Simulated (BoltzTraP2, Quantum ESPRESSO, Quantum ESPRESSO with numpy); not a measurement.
# Band extrema and thermoelectric coefficients of AlN, part 4 of 4

How do electrons and holes move in AlN? Find the band edges, their curvature and the transport coefficients against doping.

Quantum ESPRESSO 7.5; DFT LDA, scalar-relativistic, plane waves, PseudoDojo norm-conserving pseudopotentials.

So far, gap on the ground-state mesh (eV): step 2 (a first look on a coarse mesh) 4.26; step 3 (ground state) 4.26.

The database entry behind the starting cell differs from later determinations by our own check (inner coordinate u about 0.002 short), so it need not match the best structure at ambient conditions.

### Step 6. Effective masses

Central differences along 13 directions give the curvature at each extremum. Two step lengths are used, which the caption names.

The input, bands.in:

```
&control
  verbosity = 'high'
   calculation = 'bands'
   prefix = 'x'
   outdir = './tmp'
   pseudo_dir = './pseudo'
/
&system
  nbnd = 18
   ibrav = 0
   nat = 4
   ntyp = 2
   ecutwfc = 84.0
   occupations = 'fixed'
/
&electrons
  diago_full_acc = .true.
  diago_thr_init = 1.0d-9
   conv_thr = 1.0d-12
   mixing_beta = 0.7
   electron_maxstep = 100
/
ATOMIC_SPECIES
 Al     26.9815  Al.upf
 N      14.0070  N.upf
CELL_PARAMETERS angstrom
     3.113000000    0.000000000    0.000000000
    -1.556500000    2.695937000    0.000000000
     0.000000000    0.000000000    4.981000000
ATOMIC_POSITIONS crystal
 Al     0.333333000   0.666667000   0.000000000
 Al     0.666667000   0.333333000   0.500000000
 N      0.333333000   0.666667000   0.380000000
 N      0.666667000   0.333333000   0.880000000
K_POINTS crystal
 212
   0.000000000  0.000000000  0.000000000 1
   0.003963595 -0.001981797  0.000000000 1
   0.000000000  0.003432574  0.000000000 1
   0.000000000  0.000000000  0.006342006 1
   0.002802685  0.001025854  0.000000000 1
   0.002802685 -0.003828538  0.000000000 1
   0.002802685 -0.001401342  0.004484476 1
   0.002802685 -0.001401342 -0.004484476 1
      [... 204 more points cut here ...]
```

The run is started by

```bash
$ OMP_NUM_THREADS=1 mpirun -n 8 pw.x -nk 8 -in bands.in > bands.out
```

Log:

```text
[banner, memory and clock lines left out]
Program PWSCF v.7.5

     Atomic positions and unit cell read from directory:
     ./tmp/x.save/

     Message from routine setup:
     using ibrav=0 with symmetry is DISCOURAGED, use correct ibrav instead

     G-vector sticks info

     bravais-lattice index     =            0
     lattice parameter (alat)  =       5.8827  a.u.
     unit-cell volume          =     282.0993 (a.u.)^3
     number of atoms/cell      =            4
     number of atomic types    =            2
     number of electrons       =        16.00
     number of Kohn-Sham states=           18
     kinetic-energy cutoff     =      84.0000  Ry
     charge density cutoff     =     336.0000  Ry
     Exchange-correlation= SLA  PW   NOGX NOGC
                           (   1   4   0   0   0   0   0)

     celldm(1)=   5.882717  celldm(2)=   0.000000  celldm(3)=   0.000000
     celldm(4)=   0.000000  celldm(5)=   0.000000  celldm(6)=   0.000000

     crystal axes: (cart. coord. in units of alat)
               a(1) = (   1.000000   0.000000   0.000000 )
               a(2) = (  -0.500000   0.866025   0.000000 )
               a(3) = (   0.000000   0.000000   1.600064 )

     reciprocal axes: (cart. coord. in units 2 pi/alat)
               b(1) = (  1.000000  0.577350 -0.000000 )
               b(2) = (  0.000000  1.154701  0.000000 )
               b(3) = (  0.000000 -0.000000  0.624975 )

     PseudoPot. # 1 for Al read from file:
     ./pseudo/Al.upf
     Pseudo is Norm-conserving + core correction, Zval =  3.0
     Using radial grid of 1854 points,  6 beta functions with:
                l(1) =   0
                l(2) =   0
                l(3) =   1
                l(4) =   1
                l(5) =   2
                l(6) =   2

     PseudoPot. # 2 for N  read from file:
     ./pseudo/N.upf
     Pseudo is Norm-conserving + core correction, Zval =  5.0
     Using radial grid of 1058 points,  4 beta functions with:
                l(1) =   0
                l(2) =   0
                l(3) =   1
                l(4) =   1

     atomic species   valence    mass     pseudopotential
     Al                3.00    26.98150     Al( 1.00)
     N                 5.00    14.00700     N ( 1.00)

     12 Sym. Ops. (no inversion) found ( 6 have fractional translation)

   Cartesian axes

     site n.     atom                  positions (alat units)
         1        Al     tau(   1) = (  -0.0000005   0.5773505   0.0000000  )
         2        Al     tau(   2) = (   0.5000005   0.2886748   0.8000321  )
         3        N      tau(   3) = (  -0.0000005   0.5773505   0.6080244  )
         4        N      tau(   4) = (   0.5000005   0.2886748   1.4080565  )

   Crystallographic axes

     site n.     atom                  positions (cryst. coord.)
         1        Al     tau(   1) = (  0.3333330  0.6666670  0.0000000  )
         2        Al     tau(   2) = (  0.6666670  0.3333330  0.5000000  )
         3        N      tau(   3) = (  0.3333330  0.6666670  0.3800000  )
         4        N      tau(   4) = (  0.6666670  0.3333330  0.8800000  )

     number of k points=   212
                       cart. coord. in units 2pi/alat
        k(    1) = (   0.0000000   0.0000000   0.0000000), wk =   0.0094340
        k(    2) = (   0.0039636   0.0000000   0.0000000), wk =   0.0094340
        k(    3) = (   0.0000000   0.0039636   0.0000000), wk =   0.0094340
        k(    4) = (   0.0000000   0.0000000   0.0039636), wk =   0.0094340
        k(    5) = (   0.0028027   0.0028027   0.0000000), wk =   0.0094340
        k(    6) = (   0.0028027  -0.0028027   0.0000000), wk =   0.0094340
        [...]

                       cryst. coord.
        k(    1) = (   0.0000000   0.0000000   0.0000000), wk =   0.0094340
        k(    2) = (   0.0039636  -0.0019818   0.0000000), wk =   0.0094340
        k(    3) = (   0.0000000   0.0034326   0.0000000), wk =   0.0094340
        k(    4) = (   0.0000000   0.0000000   0.0063420), wk =   0.0094340
        k(    5) = (   0.0028027   0.0010259   0.0000000), wk =   0.0094340
        k(    6) = (   0.0028027  -0.0038285   0.0000000), wk =   0.0094340
        [...]

     Dense  grid:    29383 G-vectors     FFT dimensions: (  36,  36,  60)

     Dynamical RAM for                 wfc:       1.01 MB

     Dynamical RAM for     wfc (w. buffer):       1.01 MB

     Dynamical RAM for           str. fact:       0.90 MB

     Dynamical RAM for           local pot:       0.00 MB

     Dynamical RAM for          nlocal pot:       2.91 MB

     Dynamical RAM for                qrad:       2.94 MB

     Dynamical RAM for          rho,v,vnew:       3.12 MB

     Dynamical RAM for           G-vectors:       1.91 MB

     Dynamical RAM for          h,s,v(r/c):       0.06 MB

     Dynamical RAM for          <psi|beta>:       0.01 MB

     Dynamical RAM for                 psi:       2.01 MB

     Dynamical RAM for                hpsi:       2.01 MB

     Dynamical RAM for      wfcinit/wfcrot:       2.02 MB

     The potential is recalculated from file :
     ./tmp/x.save/charge-density

     Starting wfcs are   16 randomized atomic wfcs +    2 random wfcs

     Band Structure Calculation
     Davidson diagonalization with overlap

     Computing kpt #:     1  of    27 on this pool

     Computing kpt #:     2  of    27 on this pool

     Computing kpt #:     3  of    27 on this pool

     Computing kpt #:     4  of    27 on this pool

     Computing kpt #:     5  of    27 on this pool

     Computing kpt #:     6  of    27 on this pool

     Computing kpt #:     7  of    27 on this pool

     Computing kpt #:     8  of    27 on this pool

     Computing kpt #:     9  of    27 on this pool

     Computing kpt #:    10  of    27 on this pool

     Computing kpt #:    11  of    27 on this pool

     Computing kpt #:    12  of    27 on this pool

     Computing kpt #:    13  of    27 on this pool

     Computing kpt #:    14  of    27 on this pool

     Computing kpt #:    15  of    27 on this pool

     Computing kpt #:    16  of    27 on this pool

[...]
Computing kpt #:    20  of    27 on this pool

     Computing kpt #:    21  of    27 on this pool

     Computing kpt #:    22  of    27 on this pool

     Computing kpt #:    23  of    27 on this pool

     Computing kpt #:    24  of    27 on this pool

     Computing kpt #:    25  of    27 on this pool

     Computing kpt #:    26  of    27 on this pool

     Computing kpt #:    27  of    27 on this pool

     ethr =  1.00E-09,  avg # of iterations = 38.9

     End of band structure calculation

          k = 0.0000 0.0000 0.0000 (  3693 PWs)   bands (ev):

    -8.1946  -5.9714   0.7695   5.9562   5.9562   6.6146   6.6147   6.7930
    11.0487  13.3563  17.2634  17.7900  17.7900  19.7381  19.7663  19.7663
    21.1782  21.1782

          k = 0.0040 0.0000 0.0000 (  3693 PWs)   bands (ev):

    -8.1945  -5.9713   0.7697   5.9555   5.9560   6.6139   6.6146   6.7929
    11.0495  13.3570  17.2628  17.7887  17.7904  19.7383  19.7658  19.7665
    21.1693  21.1773

          k = 0.0000 0.0040 0.0000 (  3693 PWs)   bands (ev):

    -8.1945  -5.9713   0.7697   5.9554   5.9560   6.6138   6.6146   6.7929
    11.0495  13.3570  17.2628  17.7887  17.7904  19.7383  19.7658  19.7665
    21.1693  21.1773

          k = 0.0000 0.0000 0.0040 (  3681 PWs)   bands (ev):

    -8.1945  -5.9717   0.7701   5.9562   5.9563   6.6146   6.6146   6.7920
    11.0495  13.3564  17.2631  17.7899  17.7899  19.7364  19.7656  19.7657
    21.1789  21.1789

     [... levels at further points cut ...]
          k = 0.0086-0.0086-0.0086 (  3687 PWs)   bands (ev):

    -8.1924  -5.9721   0.7739   5.9495   5.9544   6.6068   6.6142   6.7881
    11.0598  13.3632  17.2562  17.7781  17.7937  19.7313  19.7587  19.7654
    21.1147  21.1729

     XML data file, pseudopotentials, collected wavefunctions
```

Elapsed: 23 s, on 8 MPI ranks of AMD EPYC 7R43, shared host; peak memory 0.08 GiB; 3 min of CPU time.

Numbers from this step:

| Quantity | Value |
| --- | --- |
| gap | 4.256 eV |
| least direct gap at the extrema | 4.256 eV |

Principal masses from central differences at 0.008 and 0.03 1/Å; none where several bands meet, where no mass tensor could be fitted or where the gap at the point is too small for a parabola; 0.04 and 0.08 1/Å away from Γ, where the plane-wave count jumps with k. Band extrema:

```tsv
band	point	k1	k2	k3	valleys in the zone	degeneracy	E - E_VBM (eV)	direct gap there (eV)	m1 (m_e)	m2 (m_e)	m3 (m_e)	DOS mass of one valley (m_e)	conductivity mass (m_e)	non-parabolicity (1/eV)
conduction	Γ	0	0	0	1	1	4.256	4.256	0.304	0.311	0.311	0.309	0.309	-
conduction	(0,-0.5,0.34)	0	-0.5	0.3356	6	1	4.89	5.967	0.406	0.443	0.831	0.531	0.507	-
conduction	K	0.3333	0.3333	0	2	1	4.946	7.344	0.394	0.644	0.644	0.546	0.531	-
valence	Γ	0	0	0	1	1	0	4.256	0.254	5.26	5.26	1.92	0.694	-
```

Cartesian directions of the cell. Directional masses, by row:

```tsv
band	point	branch from the edge	offset from the edge (eV)	m along 100 (m_e)	m along 010 (m_e)	m along 001 (m_e)	m along 110 (m_e)	m along 101 (m_e)	m along 011 (m_e)	m along 111 (m_e)
conduction	Γ	1	0	0.311	0.311	0.304	0.311	0.308	0.308	0.309
conduction	(0,-0.5,0.34)	1	0	0.444	0.833	0.406	0.578	0.424	0.546	0.506
conduction	K	1	0	0.643	0.643	0.393	0.643	0.489	0.489	0.532
valence	Γ	1	0	4.98	4.98	0.253	4.99	0.482	0.482	0.705
```

The refined gap is 4.256 eV, within a few meV of the value on the ground-state mesh.

### Step 7. Transport from the interpolated bands

Boltzmann transport with one relaxation time: doping only moves the chemical potential, and τ drops out of the Seebeck and Hall coefficients.

This step: DFT LDA, scalar-relativistic, plane waves, PseudoDojo norm-conserving pseudopotentials (Quantum ESPRESSO with numpy post-processing).

This step gave:

- hole density-of-states mass at 300 K: 1.84 m_e, all valleys
- electron density-of-states mass at 300 K: 0.315 m_e, all valleys; rough where light
- gap used: 4.256 eV

Rigid bands, constant relaxation time; rows that the mesh does not resolve are left out; y agrees with x. Transport, by row, the first 40 of 48 rows:

```tsv
T (K)	doping (cm^-3, + holes)	mu - E_VBM (eV)	S x (uV/K)	S z (uV/K)	sigma/tau x (1/(Ω m s))	sigma/tau z (1/(Ω m s))	kappa_e/tau x (W/(m K s))	kappa_e/tau z (W/(m K s))	S² sigma/tau x (W/(m K² s))	S² sigma/tau z (W/(m K² s))	R_H, B along z (cm³/C)	Lorenz number (1e-8 V²/K²)	conductivity mass (m_e)	minority/majority carriers	mean S with tau ~ 1/DOS (uV/K)
300	-1.00e21	4.973	-42.5	-53.2	5.49e19	6.51e19	4.19e14	5.00e14	9.89e10	1.84e11	-0.00621	2.55	0.484	1.80e-85	20.8
300	-3.00e20	4.714	-23.1	-22.8	2.07e19	2.10e19	1.51e14	1.54e14	1.11e10	1.09e10	-0.0208	2.43	0.406	1.30e-80	-8.5
300	-1.00e20	4.489	-45.2	-45.1	7.84e18	8.04e18	5.51e13	5.64e13	1.60e10	1.63e10	-0.0624	2.34	0.356	2.40e-76	-25.4
300	-3.00e19	4.36	-92.9	-92.9	2.51e18	2.57e18	1.63e13	1.67e13	2.17e10	2.22e10	-0.208	2.16	0.334	1.20e-73	-61.9
300	-1.00e19	4.296	-161.6	-161.6	8.59e17	8.79e17	5.13e12	5.26e12	2.24e10	2.30e10	-0.623	1.99	0.326	4.20e-72	-120.8
300	-3.00e18	4.252	-254.3	-254.2	2.60e17	2.66e17	1.48e12	1.51e12	1.68e10	1.72e10	-2.08	1.89	0.323	7.80e-71	-208.4
300	-1.00e18	4.219	-345.6	-345.3	8.68e16	8.90e16	4.84e11	4.97e11	1.04e10	1.06e10	-6.25	1.86	0.322	8.20e-70	-297.7
300	-1.00e17	4.158	-542.5	-542.2	8.69e15	8.90e15	4.80e10	4.94e10	2.56e9	2.62e9	-62.5	1.84	0.322	8.80e-68	-493.5
300	1.00e17	0.1664	789.5	743.2	8.19e14	6.36e15	5.38e9	2.95e10	5.10e8	3.51e9	54	1.68	1.06	8.90e-68	699.7
300	1.00e18	0.1067	591.2	544.9	8.19e15	6.35e16	5.39e10	2.95e11	2.86e9	1.89e10	5.4	1.68	1.06	8.80e-70	501.4
300	3.00e18	0.0781	496.7	450.6	2.46e16	1.90e17	1.62e11	8.86e11	6.07e9	3.86e10	1.8	1.69	1.06	9.70e-71	407.1
300	1.00e19	0.046	393.8	348	8.22e16	6.26e17	5.44e11	2.95e12	1.27e10	7.58e10	0.538	1.7	1.07	8.40e-72	304.6
300	3.00e19	0.015	301.6	256.6	2.48e17	1.82e18	1.67e12	8.82e12	2.25e10	1.20e11	0.178	1.75	1.09	8.40e-73	213.4
300	1.00e20	-0.025	207.2	163.7	8.35e17	5.54e18	5.90e12	2.89e13	3.59e10	1.48e11	0.053	1.88	1.17	5.40e-74	122
300	3.00e20	-0.076	138.1	94.2	2.56e18	1.37e19	1.99e13	8.07e13	4.88e10	1.21e11	0.0189	2.13	1.35	2.50e-75	56.1
300	1.00e21	-0.1603	106.4	50.2	8.96e18	2.97e19	7.57e13	2.12e14	1.01e11	7.48e10	0.00965	2.55	1.78	2.90e-77	-6.8
600	-1.00e21	4.951	-75.4	-91.2	5.41e19	6.48e19	8.94e14	1.06e15	3.07e11	5.39e11	-0.00625	2.75	0.488	5.60e-43	45.1
600	-3.00e20	4.703	-52.1	-54.9	2.04e19	2.09e19	3.20e14	3.47e14	5.54e10	6.30e10	-0.0209	2.67	0.411	2.20e-40	-11.4
600	-1.00e20	4.479	-87.1	-87	7.70e18	7.89e18	1.02e14	1.05e14	5.84e10	5.97e10	-0.0626	2.21	0.363	5.10e-38	-52.2
600	-3.00e19	4.338	-159.3	-159.4	2.44e18	2.50e18	2.92e13	2.99e13	6.20e10	6.36e10	-0.208	1.99	0.343	2.60e-36	-116.3
600	-1.00e19	4.256	-242.6	-242.7	8.30e17	8.50e17	9.43e12	9.66e12	4.89e10	5.01e10	-0.625	1.89	0.337	3.90e-35	-194.9
600	-3.00e18	4.184	-342.1	-342.1	2.51e17	2.57e17	2.78e12	2.86e12	2.93e10	3.01e10	-2.08	1.85	0.335	5.10e-34	-292.2
600	-1.00e18	4.125	-435.5	-435.5	8.37e16	8.58e16	9.24e11	9.47e11	1.59e10	1.63e10	-6.25	1.84	0.334	4.90e-33	-384.9
600	-1.00e17	4.005	-633.3	-633.4	8.38e15	8.58e15	9.22e10	9.45e10	3.36e9	3.44e9	-62.5	1.83	0.334	5.00e-31	-582.4
600	1.00e17	0.3969	932.8	848.9	8.84e14	4.13e15	1.54e10	4.26e10	7.69e8	2.98e9	75.9	2.07	1.43	5.00e-31	791.8
600	1.00e18	0.2778	734.4	650.6	8.84e15	4.13e16	1.54e11	4.26e11	4.77e9	1.75e10	7.59	2.07	1.43	5.00e-33	593.5
600	3.00e18	0.2209	639.9	556	2.65e16	1.24e17	4.61e11	1.28e12	1.09e10	3.82e10	2.53	2.07	1.43	5.50e-34	498.9
600	1.00e19	0.1581	536.7	452.8	8.85e16	4.10e17	1.54e12	4.25e12	2.55e10	8.41e10	0.761	2.08	1.44	4.90e-35	395.6
600	3.00e19	0.1	443.5	359.7	2.66e17	1.21e18	4.62e12	1.27e13	5.23e10	1.57e11	0.255	2.1	1.45	5.30e-36	302.1
600	1.00e20	0.0331	344.8	261.1	8.93e17	3.86e18	1.55e13	4.19e13	1.06e11	2.63e11	0.0784	2.15	1.5	4.40e-37	202.5
600	3.00e20	-0.0356	263.3	180.2	2.72e18	1.03e19	4.64e13	1.21e14	1.89e11	3.34e11	0.0279	2.27	1.61	3.90e-38	118.4
600	1.00e21	-0.129	191.3	115.9	9.49e18	2.57e19	1.48e14	3.55e14	3.47e11	3.45e11	0.00965	2.43	1.89	1.90e-39	46.3
900	-1.00e21	4.919	-104.3	-120.7	5.30e19	6.39e19	1.37e15	1.61e15	5.76e11	9.31e11	-0.0063	2.85	0.498	1.40e-28	39.3
900	-3.00e20	4.675	-91.5	-101.4	1.98e19	2.08e19	5.29e14	6.14e14	1.66e11	2.14e11	-0.0211	3.07	0.419	1.10e-26	-18.2
900	-1.00e20	4.459	-128.2	-130.5	7.47e18	7.68e18	1.57e14	1.71e14	1.23e11	1.31e11	-0.0629	2.39	0.374	5.40e-25	-76.9
900	-3.00e19	4.302	-208.9	-210.1	2.36e18	2.42e18	4.40e13	4.68e13	1.03e11	1.07e11	-0.209	2.1	0.355	1.40e-23	-156.4
900	-1.00e19	4.196	-296.4	-297.3	7.99e17	8.19e17	1.43e13	1.51e13	7.01e10	7.24e10	-0.627	2.01	0.35	1.60e-22	-242.1
900	-3.00e18	4.096	-397.5	-398.3	2.41e17	2.47e17	4.24e12	4.48e12	3.81e10	3.92e10	-2.09	1.97	0.348	1.90e-21	-342.4
900	-1.00e18	4.008	-491.4	-492.2	8.04e16	8.25e16	1.41e12	1.49e12	1.94e10	2.00e10	-6.27	1.96	0.347	1.80e-20	-436.1
900	-1.00e17	3.829	-689.5	-690.3	8.05e15	8.26e15	1.41e11	1.48e11	3.83e9	3.93e9	-62.7	1.96	0.347	1.80e-18	-634.1
```

Mean of the diagonal. The Seebeck coefficient by p-type doping:

```tsv
p-type doping (cm^-3)	300 K (μV/K)	600 K (μV/K)	900 K (μV/K)
1.0e17	774	905	993
1.0e18	576	706	794
3.0e18	481	612	700
1.0e19	378	509	596
3.0e19	287	416	502
1.0e20	193	317	401
3.0e20	124	236	313
1.0e21	87.7	166	226
```

The density of states has structure finer than the step of the table below, so its rows give means over 0.25 eV, whole bins alone (the curve runs from -1.5 to 5.74 eV). Peaks (eV: height): -0.820: 5.27.

The density of states by energy, zero at the valence-band maximum; means over each step:

energy (eV), density of states (states/eV/cell) and a bar:
```
    -1.25       3.42 #########################
    -1.00       4.15 ##############################
    -0.75       4.14 ##############################
    -0.50       2.15 ################
    -0.25       1.07 ########
     0.00       0.09 #
     0.25       0.00 
     0.50       0.00 
     0.75       0.00 
     1.00       0.00 
     1.25       0.00 
     1.50       0.00 
     1.75       0.00 
     2.00       0.00 
     2.25       0.00 
     2.50       0.00 
     2.75       0.00 
     3.00       0.00 
     3.25       0.00 
     3.50       0.00 
     3.75       0.00 
     4.00       0.00 
     4.25       0.01 
     4.50       0.03 
     4.75       0.05 
     5.00       0.34 ##
     5.25       0.77 ######
     5.50       1.35 ##########
```

Settings: bands on 24×24×12 points, 2656 star functions (5 a point), sums on 135×135×72; no shift of the gap.

The thermal density-of-states mass of electrons, 0.32 mₑ, agrees with 0.31 mₑ from the curvature and the valley count.

### Step 8. What came out

```yaml
gap: 4.256 eV, direct
valence_band_maximum: Γ
conduction_band_minimum: Γ
electron_masses_m: 0.304, 0.311, 0.311
hole_masses_m: 0.254, 5.26, 5.26
seebeck_coefficient_at_300_k_n_type_1e19_cm_minus3_x_y_z: -162, -162, -162 µV/K
seebeck_coefficient_at_300_k_p_type_1e19_cm_minus3_x_y_z: 394, 394, 348 µV/K
```

In words: AlN has a direct gap of 4.26 eV at this level, from Γ to Γ, with conductivity masses of 0.31 mₑ (from the curvature) for electrons and 0.69 mₑ for holes. The conduction valley is nearly isotropic. At 1e20 cm⁻³ and 300 K the power factor over τ is larger for holes, by a factor of 4.6; equal relaxation times are assumed, which favours heavy bands. Between 1e17 and 1e18 cm⁻³ the Seebeck coefficient of holes falls by 198 µV/K, the (k/e) ln 10 = 198 µV/K a decade of a non-degenerate gas. Semilocal functionals usually give gaps that are too small, and light masses that are too light along with them.

[Launcher and loader lines and one remark on files are left out of these logs.]

[Logs are printed without paths, hosts, clocks, repeated set-up lines and the standing remarks that a program may print on its own settings, such as how far it seeks lower states.]

[Hosts, paths, dates, database ids (printed as entryN), source tags and the programs' standing remarks are cut or masked in the printed files.]
